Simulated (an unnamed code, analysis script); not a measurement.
# CmSe2: magnetic anisotropy by several levels

Wanted: the easy axis, the anisotropy energy and the orbital moments of CmSe2, with the cost of each level.

Method: PBE with U = 4 eV on Cm f (ortho-atomic projectors), PAW set soft_2, in the unnamed code.

Report form: the programs' logs are mostly left out.

In doubt: an open 5f shell, unless half filled, can sit in one of many states, so energies may not be the lowest and differences between runs may mislead; warnings of the run leave room for a lower electronic state (step 3), so energies may not be the lowest and differences between runs may mislead.

**1. Set-up**

It takes space group P4/nmm (No. 129, tetragonal). The conventional cell has a = 4.096 Å, b = 4.096 Å, c = 8.369 Å, α = 90.00°, β = 90.00°, γ = 90.00°. Nearest to Cm lie 9 Se at 3.01 to 3.05 Å. Nearest to Se lie 4 Se at 2.90 Å and 4 Cm at 3.05 Å. Nearest to Se lie 5 Cm at 3.01 Å. Farther neighbours and most contacts between anions are not listed.

The cell of this run holds 6 atoms, 2 of them with a starting moment; values «a cell» refer to the cell of the run in question.

**2. Collinear start 1: ferro ++**

The order that a run ends on hangs on its start, so several orders are typed and the lowest is carried on. The program's own search can turn an unstable start over.

File input.yaml:

```yaml
crystal:
  lattice:
    - [4.096, 0.0, 0.0]
    - [0.0, 4.096, 0.0]
    - [0.0, 0.0, 8.369]
  atoms:
    - { symbol: Cm, position: [0.5, 0.0, 0.27], spin: 7.0 }
    - { symbol: Cm, position: [0.0, 0.5, 0.73], spin: 7.0 }
    - { symbol: Se, position: [0.0, 0.0, 0.0] }
    - { symbol: Se, position: [0.5, 0.5, 0.0] }
    - { symbol: Se, position: [0.5, 0.0, 0.63] }
    - { symbol: Se, position: [0.0, 0.5, 0.37] }
magnetization:
  spin_polarized: true
kpoints:
  mp_grid: { grid: [6, 6, 4] }
hamiltonian:
  xc: pbe
  hubbard:
    projectors: ortho-atomic
    sites: [{ species: Cm, l: f, u_eff: 4.0 }]
scf:
  occupations: { method: fermi_dirac, width: 0.03 }
  max_iter: 120
  convergence: { dr2_threshold: 1.0e-08 }
output:
  write_density: true
  write_potential: true
  elf: true
  volumetric_format: npy
```

The run is started by

```
$ dft run input.yaml --threads 1 --pin off --max-ram 2048MiB --backend cpu --events-out ev --progress --plain --runs-dir out
```

Wall time 65 s (1 thread of Arm Neoverse V2, shared host); peak memory 0.86 GiB.

It ends ferromagnetic, with 6.85 μB on the largest site.

**3. Collinear start 2: antiferro +-**

The density is converged from the given moments; the state reached depends on that start.

input.yaml, the sections that differ from step 2:

```yaml
crystal:
  lattice:
    - [4.096, 0.0, 0.0]
    - [0.0, 4.096, 0.0]
    - [0.0, 0.0, 8.369]
  atoms:
    - { symbol: Cm, position: [0.5, 0.0, 0.27], spin: 7.0 }
    - { symbol: Cm, position: [0.0, 0.5, 0.73], spin: -7.0 }
    - { symbol: Se, position: [0.0, 0.0, 0.0] }
    - { symbol: Se, position: [0.5, 0.5, 0.0] }
    - { symbol: Se, position: [0.5, 0.0, 0.63] }
    - { symbol: Se, position: [0.0, 0.5, 0.37] }
# magnetization, kpoints, hamiltonian, scf: as in step 2
# output: removed
```

The job ended after 85 s (1 thread; peak memory 0.82 GiB).

It ends antiferromagnetic, with 6.84 μB on the largest site.

**4. Which start is lowest**

```csv
typed order,atoms,final state,energy (meV/atom),largest moment (μB)
ferro ++,6,ferromagnetic,0.00,6.85
antiferro +-,6,antiferromagnetic,2.00,6.84
```

The session goes on from the lowest state with moments found, typed ferro ++.

Spin moment in the atom's sphere by atom:

| atom | spin moment in the atom's sphere (μB) |
| --- | --- |
| Cm1 | 6.85 |
| Cm2 | 6.85 |
| Se3 | -0.03 |
| Se4 | -0.03 |
| Se5 | -0.06 |
| Se6 | -0.06 |

Tables count atoms from 1; parts of the log count from 0.

**5. Denser mesh**

Levels at the Fermi energy are partly filled, so moments and energy differences can hang on the k-mesh, and the state is solved again on a denser one.

input.yaml, the sections that differ from step 3:

```yaml
crystal:
  lattice:
    - [4.096, 0.0, 0.0]
    - [0.0, 4.096, 0.0]
    - [0.0, 0.0, 8.369]
  atoms:
    - { symbol: Cm, position: [0.5, 0.0, 0.27], spin: 6.85 }
    - { symbol: Cm, position: [0.0, 0.5, 0.73], spin: 6.85 }
    - { symbol: Se, position: [0.0, 0.0, 0.0] }
    - { symbol: Se, position: [0.5, 0.5, 0.0] }
    - { symbol: Se, position: [0.5, 0.0, 0.63] }
    - { symbol: Se, position: [0.0, 0.5, 0.37] }
kpoints:
  mp_grid: { grid: [10, 10, 5] }
basis:
  ecutwfc: 420.0
checkpoint:
  read: start
  write: ck
  compress: false
  write_wavefunctions: false
  write_every: 100000
# magnetization, hamiltonian, scf: as in step 3
```

The run is started by

```
$ dft run input.yaml --threads 4 --pin off --max-ram 8192MiB --backend cpu --events-out ev --progress --plain --runs-dir out
```

The job ended after 18 s (4 threads; peak memory 1.3 GiB; 69 s of CPU time).

Spin moment in the atom's sphere by atom:

```csv
atom,spin moment in the atom's sphere (μB)
Cm1,6.85
Cm2,6.85
Se3,-0.04
Se4,-0.04
Se5,-0.06
Se6,-0.06
```

The run ends ferromagnetic, with a net moment of 14.0 μB a cell.

The folder named start holds the saved collinear state.

**6. Moments along [001], mesh 7×7×4**

Spin–orbit coupling ties the moments to the lattice. One self-consistent run is made for each direction, alike in all else.

input.yaml, the sections that differ from step 5:

```yaml
crystal:
  lattice:
    - [4.096, 0.0, 0.0]
    - [0.0, 4.096, 0.0]
    - [0.0, 0.0, 8.369]
  atoms:
    - { symbol: Cm, position: [0.5, 0.0, 0.27], spin: 6.85, spin_axis: [0.0, 0.0, 1.0] }
    - { symbol: Cm, position: [0.0, 0.5, 0.73], spin: 6.85, spin_axis: [0.0, 0.0, 1.0] }
    - { symbol: Se, position: [0.0, 0.0, 0.0] }
    - { symbol: Se, position: [0.5, 0.5, 0.0] }
    - { symbol: Se, position: [0.5, 0.0, 0.63] }
    - { symbol: Se, position: [0.0, 0.5, 0.37] }
kpoints:
  mp_grid: { grid: [7, 7, 4] }
magnetization:
  noncollinear: true
  spin_orbit: true
output:
  hubbard: { sites: [{ species: Cm, l: f }] }
# hamiltonian, scf, basis, checkpoint: as in step 5
```

The run is started by

```
$ dft run input.yaml --threads 1 --pin off --max-ram 2048MiB --backend cpu --events-out ev --progress --plain --runs-dir out
```

Run time: 8.5 min. Hardware: 1 thread; peak memory 1.7 GiB.

It ends ferromagnetic, with 6.54 μB on the largest site. The orbital moment of Cm no. 1 has a size of 0.17 μB.

Orbital moment of the d or f shell by atom:

| atom | x (μB) | y (μB) | z (μB) | size |
| --- | --- | --- | --- | --- |
| Cm1 | 0.000 | 0.000 | 0.165 | 0.165 |
| Cm2 | 0.000 | 0.000 | 0.165 | 0.165 |

**7. Moments along [100], mesh 7×7×4**

input.yaml: that of step 6 with these lines changed.

```diff
@@ -6,4 +6,4 @@
   atoms:
-    - { symbol: Cm, position: [0.5, 0.0, 0.27], spin: 6.85, spin_axis: [0.0, 0.0, 1.0] }
-    - { symbol: Cm, position: [0.0, 0.5, 0.73], spin: 6.85, spin_axis: [0.0, 0.0, 1.0] }
+    - { symbol: Cm, position: [0.5, 0.0, 0.27], spin: 6.85, spin_axis: [1.0, 0.0, 0.0] }
+    - { symbol: Cm, position: [0.0, 0.5, 0.73], spin: 6.85, spin_axis: [1.0, 0.0, 0.0] }
     - { symbol: Se, position: [0.0, 0.0, 0.0] }
```

Elapsed: 14 min, on 1 thread; peak memory 2 GiB.

It ends ferromagnetic, with 6.54 μB on the largest site. The orbital moment of Cm no. 1 has a size of 0.17 μB.

**8. Moments along [110], mesh 7×7×4**

input.yaml: that of step 7 with these lines changed.

```diff
@@ -6,4 +6,4 @@
   atoms:
-    - { symbol: Cm, position: [0.5, 0.0, 0.27], spin: 6.85, spin_axis: [1.0, 0.0, 0.0] }
-    - { symbol: Cm, position: [0.0, 0.5, 0.73], spin: 6.85, spin_axis: [1.0, 0.0, 0.0] }
+    - { symbol: Cm, position: [0.5, 0.0, 0.27], spin: 6.85, spin_axis: [0.707107, 0.707107, 0.0] }
+    - { symbol: Cm, position: [0.0, 0.5, 0.73], spin: 6.85, spin_axis: [0.707107, 0.707107, 0.0] }
     - { symbol: Se, position: [0.0, 0.0, 0.0] }
```

The job ended after 13 min (1 thread; peak memory 2 GiB).

It ends ferromagnetic, with 6.54 μB on the largest site. The orbital moment of Cm no. 1 has a size of 0.17 μB.

**9. Moments 45 degrees from [001], mesh 7×7×4**

input.yaml: that of step 8 with these lines changed.

```diff
@@ -6,4 +6,4 @@
   atoms:
-    - { symbol: Cm, position: [0.5, 0.0, 0.27], spin: 6.85, spin_axis: [0.707107, 0.707107, 0.0] }
-    - { symbol: Cm, position: [0.0, 0.5, 0.73], spin: 6.85, spin_axis: [0.707107, 0.707107, 0.0] }
+    - { symbol: Cm, position: [0.5, 0.0, 0.27], spin: 6.85, spin_axis: [0.707107, 0.0, 0.707107] }
+    - { symbol: Cm, position: [0.0, 0.5, 0.73], spin: 6.85, spin_axis: [0.707107, 0.0, 0.707107] }
     - { symbol: Se, position: [0.0, 0.0, 0.0] }
```

Run time: 41 min. Hardware: 1 thread; peak memory 2 GiB.

The run was cut off at the time left to it in the session, and no result is taken from it.

**10. Moments along [001], mesh 10×10×5**

The anisotropy is a small difference of large sums over k, so the mesh is changed to 10×10×5.

input.yaml, the sections that differ from step 9:

```yaml
crystal:
  lattice:
    - [4.096, 0.0, 0.0]
    - [0.0, 4.096, 0.0]
    - [0.0, 0.0, 8.369]
  atoms:
    - { symbol: Cm, position: [0.5, 0.0, 0.27], spin: 6.85, spin_axis: [0.0, 0.0, 1.0] }
    - { symbol: Cm, position: [0.0, 0.5, 0.73], spin: 6.85, spin_axis: [0.0, 0.0, 1.0] }
    - { symbol: Se, position: [0.0, 0.0, 0.0] }
    - { symbol: Se, position: [0.5, 0.5, 0.0] }
    - { symbol: Se, position: [0.5, 0.0, 0.63] }
    - { symbol: Se, position: [0.0, 0.5, 0.37] }
kpoints:
  mp_grid: { grid: [10, 10, 5] }
# hamiltonian, scf, basis, magnetization, output, checkpoint: as in step 9
```

The run is started by

```
$ dft run input.yaml --threads 2 --pin off --max-ram 4096MiB --backend cpu --events-out ev --progress --plain --runs-dir out
```

It took 8.7 min on 2 threads; peak memory 3 GiB.

It ends ferromagnetic, with 6.54 μB on the largest site. The orbital moment of Cm no. 1 has a size of 0.16 μB.

**11. Moments 45 degrees from [001], mesh 10×10×5**

input.yaml: that of step 10 with these lines changed.

```diff
@@ -6,4 +6,4 @@
   atoms:
-    - { symbol: Cm, position: [0.5, 0.0, 0.27], spin: 6.85, spin_axis: [0.0, 0.0, 1.0] }
-    - { symbol: Cm, position: [0.0, 0.5, 0.73], spin: 6.85, spin_axis: [0.0, 0.0, 1.0] }
+    - { symbol: Cm, position: [0.5, 0.0, 0.27], spin: 6.85, spin_axis: [0.707107, 0.0, 0.707107] }
+    - { symbol: Cm, position: [0.0, 0.5, 0.73], spin: 6.85, spin_axis: [0.707107, 0.0, 0.707107] }
     - { symbol: Se, position: [0.0, 0.0, 0.0] }
```

The run is started by

```
$ dft run input.yaml --threads 4 --pin off --max-ram 8192MiB --backend cpu --events-out ev --progress --plain --runs-dir out
```

Wall time 9.8 min (4 threads); peak memory 6.4 GiB.

The run was cut off at the time left to it in the session, and no result is taken from it.

The spin–orbit runs not shown (2) differ from those above in the direction alone.

**12. Side runs that gave no result**

| changed | outcome |
| --- | --- |
| none (memory cap of the command) | refused or stopped by the program |

**13. Spin and orbital moments**

Atoms are numbered from 1 in the order of the input (the log counts from 0); those that repeat these sizes, with either sign, are left out. Spin and orbital moments of the d and f shells:

```
         method  basis     mesh  direction      atom  shell spin along it (μB)  orbital moment along it (μB)
self-consistent    PAW    7x7x4      [001]  Cm no. 1                     6.578                        0.1652
self-consistent    PAW    7x7x4      [100]  Cm no. 1                      6.58                        0.1673
self-consistent    PAW    7x7x4      [110]  Cm no. 1                      6.58                        0.1674
self-consistent    PAW  10x10x5      [001]  Cm no. 1                     6.578                        0.1649
self-consistent    PAW  10x10x5      [100]  Cm no. 1                     6.579                        0.1674
self-consistent    PAW  10x10x5      [110]  Cm no. 1                     6.579                        0.1676
```

**14. Summary of results**

| Quantity | Value |
| --- | --- |
| shell spin of Cm no. 1, moments [110] | 6.58 μB |
| orbital moment of Cm no. 1 along its axis, moments [110] | 0.168 μB |

What this shows: On Cm no. 1 the orbital moment is parallel to the spin and runs from 0.16 to 0.17 μB over directions and meshes. Energy differences between runs with 5f moments are listed as in doubt for this program, so their energies are not subtracted and no easy axis is named. The runs on the finest mesh spread over 1.3 meV a cell. The state has partly filled levels, and there a U can create or enlarge moments. Only this order was carried on, and the real compound can order otherwise.

[Logs and program files are shortened in this print: banners, set-up blocks, solver, clock and traceback lines can be left out without a mark of their own.]

[Logs are printed without paths, hosts, clocks, repeated set-up lines and the standing remarks that a program may print on its own settings, such as how far it seeks lower states.]

[Hosts, paths, dates, database ids (printed as entryN), source tags and the programs' standing remarks are cut or masked in the printed files.]
